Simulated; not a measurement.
**Angle-resolved view of monolayer SnO**

Aim: the bands that angle-resolved photoemission would see on monolayer SnO, and the vacuum level.

Method: DFT, r2SCAN, plane-wave PAW, default files, scalar-relativistic, in the first sound run; inputs show where later runs differ.

### 1. Set-up

It takes space group Pmn2_1 (No. 31, orthorhombic). Conventional cell: a = 3.355 Å, b = 5.674 Å, c = 4.222 Å, α = 90.00°, β = 90.00°, γ = 90.00°. Nearest to Sn lie 3 O at 2.15 to 2.16 Å. O has 3 Sn at 2.15 to 2.16 Å nearest. Farther neighbours and most contacts between anions are not listed.

### 2. The crystal that the slab is cut from

The crystal itself, as given and without relaxation, is the reference for what the surface changes.

input.yaml

```yaml
crystal:
  lattice:
    - [3.355005, 0.0, 0.0]
    - [0.0, 5.674104, 0.0]
    - [0.0, 0.0, 4.22197]
  atoms:
    - { symbol: Sn, position: [0.5, 0.768091, 0.013144] }
    - { symbol: Sn, position: [0.0, 0.231909, 0.513144] }
    - { symbol: O, position: [0.5, 0.10875, 0.236857] }
    - { symbol: O, position: [0.0, 0.89125, 0.736857] }
kpoints:
  mp_grid: { grid: [8, 6, 6] }
scf:
  occupations: { method: fermi_dirac, width: 0.02 }
  n_extra_bands: 12
hamiltonian:
  xc: r2scan
  pseudopotentials: { kind: paw }
output:
  forces: true
  stress: true
  efg: { contact_densities: true }
  dos:
    projected: true
    de: 0.05
    e_range: [-30, 12]
    nscf_kmesh: { grid: [12, 8, 10] }
```

Launch:

```bash
$ dft run input.yaml --threads 2 --pin off --max-ram 4096MiB --backend cpu --events-out ev --progress --plain --runs-dir out
```

Numbers of over 12 decimals in the logs are rounded to 6 here.

The program printed:

```text
scf.n_extra_bands = 12 over 20 filled bands (N_el = 40.0): the run solves 32 bands
Sn: output.efg is read without spin–orbit coupling, which moves field gradients at and beside such atoms by some per cent and up to a factor of two; PAW files take it under magnetization.noncollinear and magnetization.spin_orbit
Engine: dft, aarch64-unknown-linux-gnu
Pseudopotentials: kind: paw
Pseudopotential: Sn, paw, valence charge 14, recommended cutoff 500 eV (meta_gga), Sn.paw
Pseudopotential: O, paw, valence charge 6, recommended cutoff 500 eV (meta_gga), O.paw
Functional definition: r2SCAN
  parameter k0 = 0.174
  parameter k1 = 0.065
  parameter a1 = 4.9479
  exchange = r2scan_x(k0 = k0, k1 = k1, a1 = a1)
  correlation = r2scan_c
Crystal: 4 atoms, lattice volume = 80.372 Å³
Basis set: ecut = 500 eV, 2043 PW (Γ), exchange–correlation on 100×180×128 points (64 copies of the dense FFT grid, shifted against one another)
Bands: 32, of which v1, the nominal top of the filled ones, is band 20 counted from 1 (19 counted from 0)
Symmetry: 4 space group operations
Space group: Pmn21 (ITA 31), of the structure as read, at distance tolerance 4.3e-5 Å
k-points: 80 of 288 (time reversal used)
Non-local potential: Sn, projectors of the file, l = 0: 2, l = 1: 2, l = 2: 2, l = 3: 2
Non-local potential: O, projectors of the file, l = 0: 2, l = 1: 2, l = 2: 1
PAW form: soft (Blöchl's): semilocal exchange-correlation on the pseudo side does not see the compensation charge
PAW frozen core: Sn, regenerated for the run's functional (the file was generated under x = pbe(κ = 0.804, μ = 0.219515), c = pbe(β = 0.066725))
PAW frozen core: O, regenerated for the run's functional (the file was generated under x = pbe(κ = 0.804, μ = 0.219515), c = pbe(β = 0.066725))
PAW one-centre angular grid: Sn, 590 points (default); XC on 249 of its mesh's 2787 points in the sphere
PAW one-centre angular grid: O, 302 points (default); XC on 160 Gauss nodes
Initial density: superposition of atomic densities (neutral atoms: chi_scale 0, normalization atom), corrected by the library's trained network
Initial wavefunctions: pseudopotential atomic-orbital guess
Functional: x = r2scan, c = r2scan; τ floored in thin density (d = 2e-4 eV/Å³)
SCF iter   1: F=—  HF=-13214.283819 eV  |F-HF|=—  |Δ(HF+E_count)|=         —  Δρ=7.15e-3  dr2=3.74e-2  dr2_τ=1.00e-1  ethr=1.77e-3  ⟨swp⟩=6.4  Hψ=12667  notcnv=0  defer=129
preconditioner: auto → Resta (q_TF=auto, 2.429 Å⁻¹)  ε∞=2.3  [insulator: Δε(μ)=1.722 eV  Ē_g=23.009 eV  σ=0.020 eV  W_gap=1.00  n_scr=20 (ndim 8)  ℏωp=26.2 eV  f_vac=0.008  D(μ)=0.00/eV (n_scr^D=0)  ε∞_Penn≈2.3]
SCF iter   2: F=—  HF=-13214.338984 eV  |F-HF|=—  |Δ(HF+E_count)|=   5.52e-2  Δρ=4.17e-3  dr2=8.51e-3  dr2_τ=7.01e-4  ethr=9.34e-5  ⟨swp⟩=2.2  Hψ=4545  notcnv=0  defer=478
SCF iter   3: F=—  HF=-13214.339500 eV  |F-HF|=—  |Δ(HF+E_count)|=   5.16e-4  Δρ=1.14e-3  dr2=1.16e-3  dr2_τ=1.59e-4  ethr=2.13e-5  ⟨swp⟩=3.0  Hψ=4164  notcnv=0  defer=478
SCF iter   4: F=—  HF=-13214.339455 eV  |F-HF|=—  |Δ(HF+E_count)|=   4.54e-5  Δρ=5.32e-4  dr2=2.03e-4  dr2_τ=2.03e-5  ethr=2.89e-6  ⟨swp⟩=2.0  Hψ=3333  notcnv=0  defer=478
SCF iter   5: F=—  HF=-13214.339433 eV  |F-HF|=—  |Δ(HF+E_count)|=   2.18e-5  Δρ=1.03e-4  dr2=6.25e-6  dr2_τ=5.60e-7  ethr=5.07e-7  ⟨swp⟩=2.0  Hψ=2523  notcnv=0  defer=478
SCF iter   6: F=—  HF=-13214.339441 eV  |F-HF|=—  |Δ(HF+E_count)|=   8.04e-6  Δρ=2.23e-5  dr2=3.29e-7  dr2_τ=1.99e-8  ethr=1.56e-8  ⟨swp⟩=2.0  Hψ=2776  notcnv=0  defer=478
SCF iter   7: F=-13214.339441 eV  HF=-13214.339441 eV  |F-HF|=1.80e-8  |Δ(HF+E_count)|=   2.10e-7  Δρ=4.48e-6  dr2=1.35e-8  dr2_τ=7.04e-10  ethr=2.50e-10  ⟨swp⟩=10.7  Hψ=14773  notcnv=0
SCF 1 converged in 7 iterations: F = -13214.339441 eV  dr2 = 1.35e-8
  greatest PAW one-centre occupation: 0.993 electrons in one spin orbital (limit 2), on the Sn atom at site 1 (counted from 0), in its partial waves of l = 2
NSCF: frozen V_eff on 210 k-points
SCF converged after 7 iterations
Free energy (F): -13214.339441 eV
Harris-Foulkes:  -13214.339441 eV  (|F-HF|=1.80e-8)
Internal energy: -13214.339441 eV  (E = F + TS)
E sigma→0 (E₀):  -13214.339441 eV
Fermi energy:    7.924469 eV
--- Per-component energies (eV) ---
  E_band       = -283.499425
  E_kinetic    = 721.896263
  E_local      = -3022.234634  (includes V_loc(G=0)·N_el)
  E_nonlocal   = 29.606142
  E_hartree    = 1589.431149
  E_xc         = -895.382442
  E_vxc        = -418.756489  (∫ρ·V_xc dr)
  E_paw        = -8637.432516  (= ΣΔE_a)
  E_vpaw       = -799.669692  (= ΣTr[D̂ρ^β])
  E_aug_tail   = 0.002012  (compensation charges beyond the density's cutoff)
  E_vtau       = 26.793404  (kinetic-family band-sum trace: ∫τ·v_τ [+ j·A + Jᵃ·Aᵃ] dr)
  E_ewald      = -3001.632174
  E_core_change = 1.406758  (= ΣΔE_core)
  E_smearing   = -0.000000  (= −TS)
  E_closure    = 0.000000  (closes the sum)
  Σ components = -13214.339441   (vs F -13214.339441, Δ=0.00e0)
--- Forces (eV/Å), atoms counted from 1 ---
  atom   1  Sn     0.00000000     0.60594065    -0.19791941
  atom   2  Sn     0.00000000    -0.60594065    -0.19791941
  atom   3  O      0.00000000    -0.19129783     0.19794381
  atom   4  O      0.00000000     0.19129783     0.19794381
  max |Σ_I F_I| component: 4.88e-5 eV/Å
--- Stress (GPa, compression-positive) ---
       -3.993819       0.000000       0.000000
        0.000000      -2.519659       0.000000
        0.000000       0.000000      -2.648893
  P = ⅓ Tr σ = -3.0541 GPa (-30.541 kbar)
--- PAW observables at the nuclei: V_zz in 10²¹ V/m², potentials from the cell's mean, atoms counted from 1 ---
  atom   1  Sn V_zz =   -22.462680   η = 0.3707   by run symmetry: allowed
            electrostatic potential = -8171.111380 V   contact ρ = 1235640.727373 e/Å³
  atom   2  Sn V_zz =   -22.462680   η = 0.3707   by run symmetry: allowed
            electrostatic potential = -8171.111380 V   contact ρ = 1235640.727373 e/Å³
  atom   3  O  V_zz =    -6.854930   η = 0.0900   by run symmetry: allowed
            electrostatic potential = -623.537013 V   contact ρ = 2153.883347 e/Å³
  atom   4  O  V_zz =    -6.854930   η = 0.0900   by run symmetry: allowed
            electrostatic potential = -623.537013 V   contact ρ = 2153.883347 e/Å³
--- Band table (eV; the first three rows and the last of 80) ---
  k-point 0: bands = [... 16 lower, 3.4259, 4.2978, 4.8832, 7.0650, 10.1197, 10.6888, 13.4430, 13.4963, ... 8 higher]
  k-point 1: bands = [... 16 lower, 3.5678, 4.2285, 5.0930, 6.6156, 10.0455, 10.8053, 12.6091, 13.5676, ... 8 higher]
  k-point 2: bands = [... 16 lower, 3.8144, 4.0283, 5.3178, 5.7259, 9.9909, 10.6437, 12.1591, 13.4171, ... 8 higher]
  k-point 79: bands = [... 16 lower, 3.5415, 3.5415, 6.6042, 6.6042, 9.7872, 9.7872, 11.6640, 11.6640, ... 8 higher]
```

Elapsed: 53 s, on 2 threads of Arm Neoverse V2, shared host; peak memory 0.68 GiB.

Reading the cycles: dr2 is the Hartree energy of the density residual (eV), the measure of convergence; HF is the Harris–Foulkes estimate of the energy, which meets the free energy F at convergence.

This step gave:

```
free energy                                    : -13214.3394 eV
Fermi energy                                   : 7.924 eV
symmetry operations                            : 4
pressure                                       : -3.054 GPa
gap on the k-mesh                              : 1.712 eV
zero of energy                                 : valence-band maximum
share of occupied states in no projected shell : 0.0034 of the occupied states in the window
```

The DOS has structure finer than the step of the table below, so its rows give means over 2 eV, whole bins alone (the curve runs from -23.4 to 12.4 eV). Peaks (eV: height): total -21.9: 22.2, -21.4: 82.4; O 2p -7.3: 2.31, -4.3: 3.96, -2.8: 6.29, -1.7: 1.71; Sn 5s -7.3: 1.83, -3.0: 0.288, -0.6: 1.11, 7.1: 0.253; Sn 5p 3.0: 1.96, 4.2: 1.20, 5.1: 1.87, 7.1: 2.29; O 2s -21.9: 3.17, -18.3: 4.09, -18.1: 3.75.

The DOS by E, zero at the valence-band maximum; means over each step; values in states/eV/cell:

| E (eV) | total | O 2p | Sn 5s | Sn 5p | O 2s | Sn 4d |
| --- | --- | --- | --- | --- | --- | --- |
| -22 | 10.0 | 0.0305 | 0.00874 | 0.0307 | 0.251 | 9.68 |
| -20 | 0.464 | 0.00214 | 0.0418 | 0.0592 | 0.314 | 0.0455 |
| -18 | 1.54 | 0.00417 | 0.0400 | 0.149 | 1.10 | 0.240 |
| -16 | 0 | 0 | 0 | 0 | 0 | 0 |
| -14 | 0 | 0 | 0 | 0 | 0 | 0 |
| -12 | 0 | 0 | 0 | 0 | 0 | 0 |
| -10 | 0 | 0 | 0 | 0 | 0 | 0 |
| -8 | 1.20 | 0.572 | 0.533 | 0.0752 | 0.0178 | 0.00298 |
| -6 | 0.788 | 0.342 | 0.328 | 0.0648 | 0.0451 | 0.00364 |
| -4 | 2.81 | 2.11 | 0.114 | 0.523 | 0.0273 | 0.0153 |
| -2 | 2.45 | 1.69 | 0.299 | 0.402 | 0.0179 | 0.00653 |
| 0 | 0.750 | 0.283 | 0.261 | 0.194 | 0.00344 | 5.2e-4 |
| 2 | 0.757 | 0.103 | 0.0355 | 0.522 | 0.0535 | 0.00127 |
| 4 | 1.65 | 0.207 | 0.114 | 1.14 | 0.0891 | 0.00210 |
| 6 | 1.99 | 0.268 | 0.114 | 1.36 | 0.0454 | 0.00181 |
| 8 | 1.57 | 0.209 | 0.0817 | 1.05 | 0.0134 | 6.8e-4 |
| 10 | 1.72 | 0.0451 | 0.0108 | 0.175 | 0.00276 | 2.1e-4 |

The spectra weight each projected shell by its atomic cross section (Dirac–Hartree–Slater) and angular factor, for linear light with the analyser at 10° from the polarisation. Broadening, on top of any smearing of the DOS itself: a Gaussian of 0.35 eV and a Lorentzian of 0.1 eV plus 0.05 times the binding energy (full widths), Fermi edge at 300 K. Curves are cut 10 eV under the photon energy, above any shell that the free atom's threshold puts out of reach, or at the lower edge of the window: 23.4 eV at 40.8 eV, 23.4 eV at 900 eV, 23.4 eV at 1486.7 eV and 23.4 eV at 9251.7 eV. Dipole terms alone, which is rough above 3 keV; no background, satellites or final-state effects.

How the area divides among the shells (%):

```csv
shell,40.8 eV,900 eV,1486.7 eV,9251.7 eV
Sn 5s,0.6,2.2,3.2,28.4
Sn 5p,0.8,1.1,1.6,6.3
Sn 4d,38.5,90.0,89.4,57.0
O 2s,6.1,5.6,5.3,8.3
O 2p,54.0,1.0,0.5,0.1
```

Cross sections used, in Mb an electron:

```csv
shell,40.8 eV,900 eV,1486.7 eV,9251.7 eV
Sn 5s,0.048,0.0015,6.1e-4,1.8e-5
Sn 5p,0.081,9.0e-4,3.7e-4,5.4e-6
Sn 4d,1.2,0.013,0.0037,1.0e-5
O 2s,0.40,0.0034,9.4e-4,4.8e-6
O 2p,1.6,3.7e-4,6.3e-5,5.3e-8
```

(Continued in part 2 of 4.)

[Logs are printed without paths, hosts, clocks, repeated set-up lines and the standing remarks that a program may print on its own settings, such as how far it seeks lower states.]

[Hosts, paths, dates, database ids (printed as entryN), source tags and the programs' standing remarks are cut or masked in the printed files.]

[Maps of the electrostatic potential energy from the program leave out the sawtooth potential of an applied field or a dipole correction, so their vacuum need not be flat; work functions include it.]
